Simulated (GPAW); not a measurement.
# Calculated records

```json
{"subject": "Optical response of CdS (Hawleyite)", "lattice_ang": [[0.0, 2.9165, 2.9165], [2.9165, 0.0, 2.9165], [2.9165, 2.9165, 0.0]], "atoms": [["Cd", 0.0, 0.0, 0.0], ["S", 0.75, 0.75, 0.75]], "method": "DFT, LDA, plane-wave PAW (GPAW data sets), scalar-relativistic, RPA, optical limit", "program": "GPAW 26.7.0", "settings": "response mesh 10×10×10, line width 0.15 eV, local field cutoff 50 eV, cutoff 500 eV, RPA kernel", "cost": "1 run, 21 s in all on 1 thread of Intel Xeon at 2.50GHz (Skylake/Cascade Lake), shared host (the runs of this entry)", "notes": "In this version of GPAW the matrix elements of the optical limit are incomplete, which can lower ε − 1 by up to a tenth where first-row anions or d states rule, and shift it by more in d metals. Excitons and phonon-assisted transitions are missing; LDA gaps are as a rule too small, which pulls the onset down and ε∞ up. Distinct maxima of Im ε, read by a parabola through the highest points, lie at 3.66 eV (5.5), 4.05 eV (5.6), 5.83 eV (7.0) and 7.48 eV (5.7).", "results": {"electronic_dielectric_constant_eps_infinity_mean_over_x_y_and_z_by_symmetry_where_fewer_were_run_rpa": "6.91", "main_peak_of_im_epsilon_first_axis": "5.83 eV"}}
```

[Machine, clock and banner lines and Python warnings are left out of the logs.]

[Logs are printed without paths, hosts, clocks, repeated set-up lines and the standing remarks that a program may print on its own settings, such as how far it seeks lower states.]

[Hosts, paths, dates, database ids (printed as entryN), source tags and the programs' standing remarks are cut or masked in the printed files.]
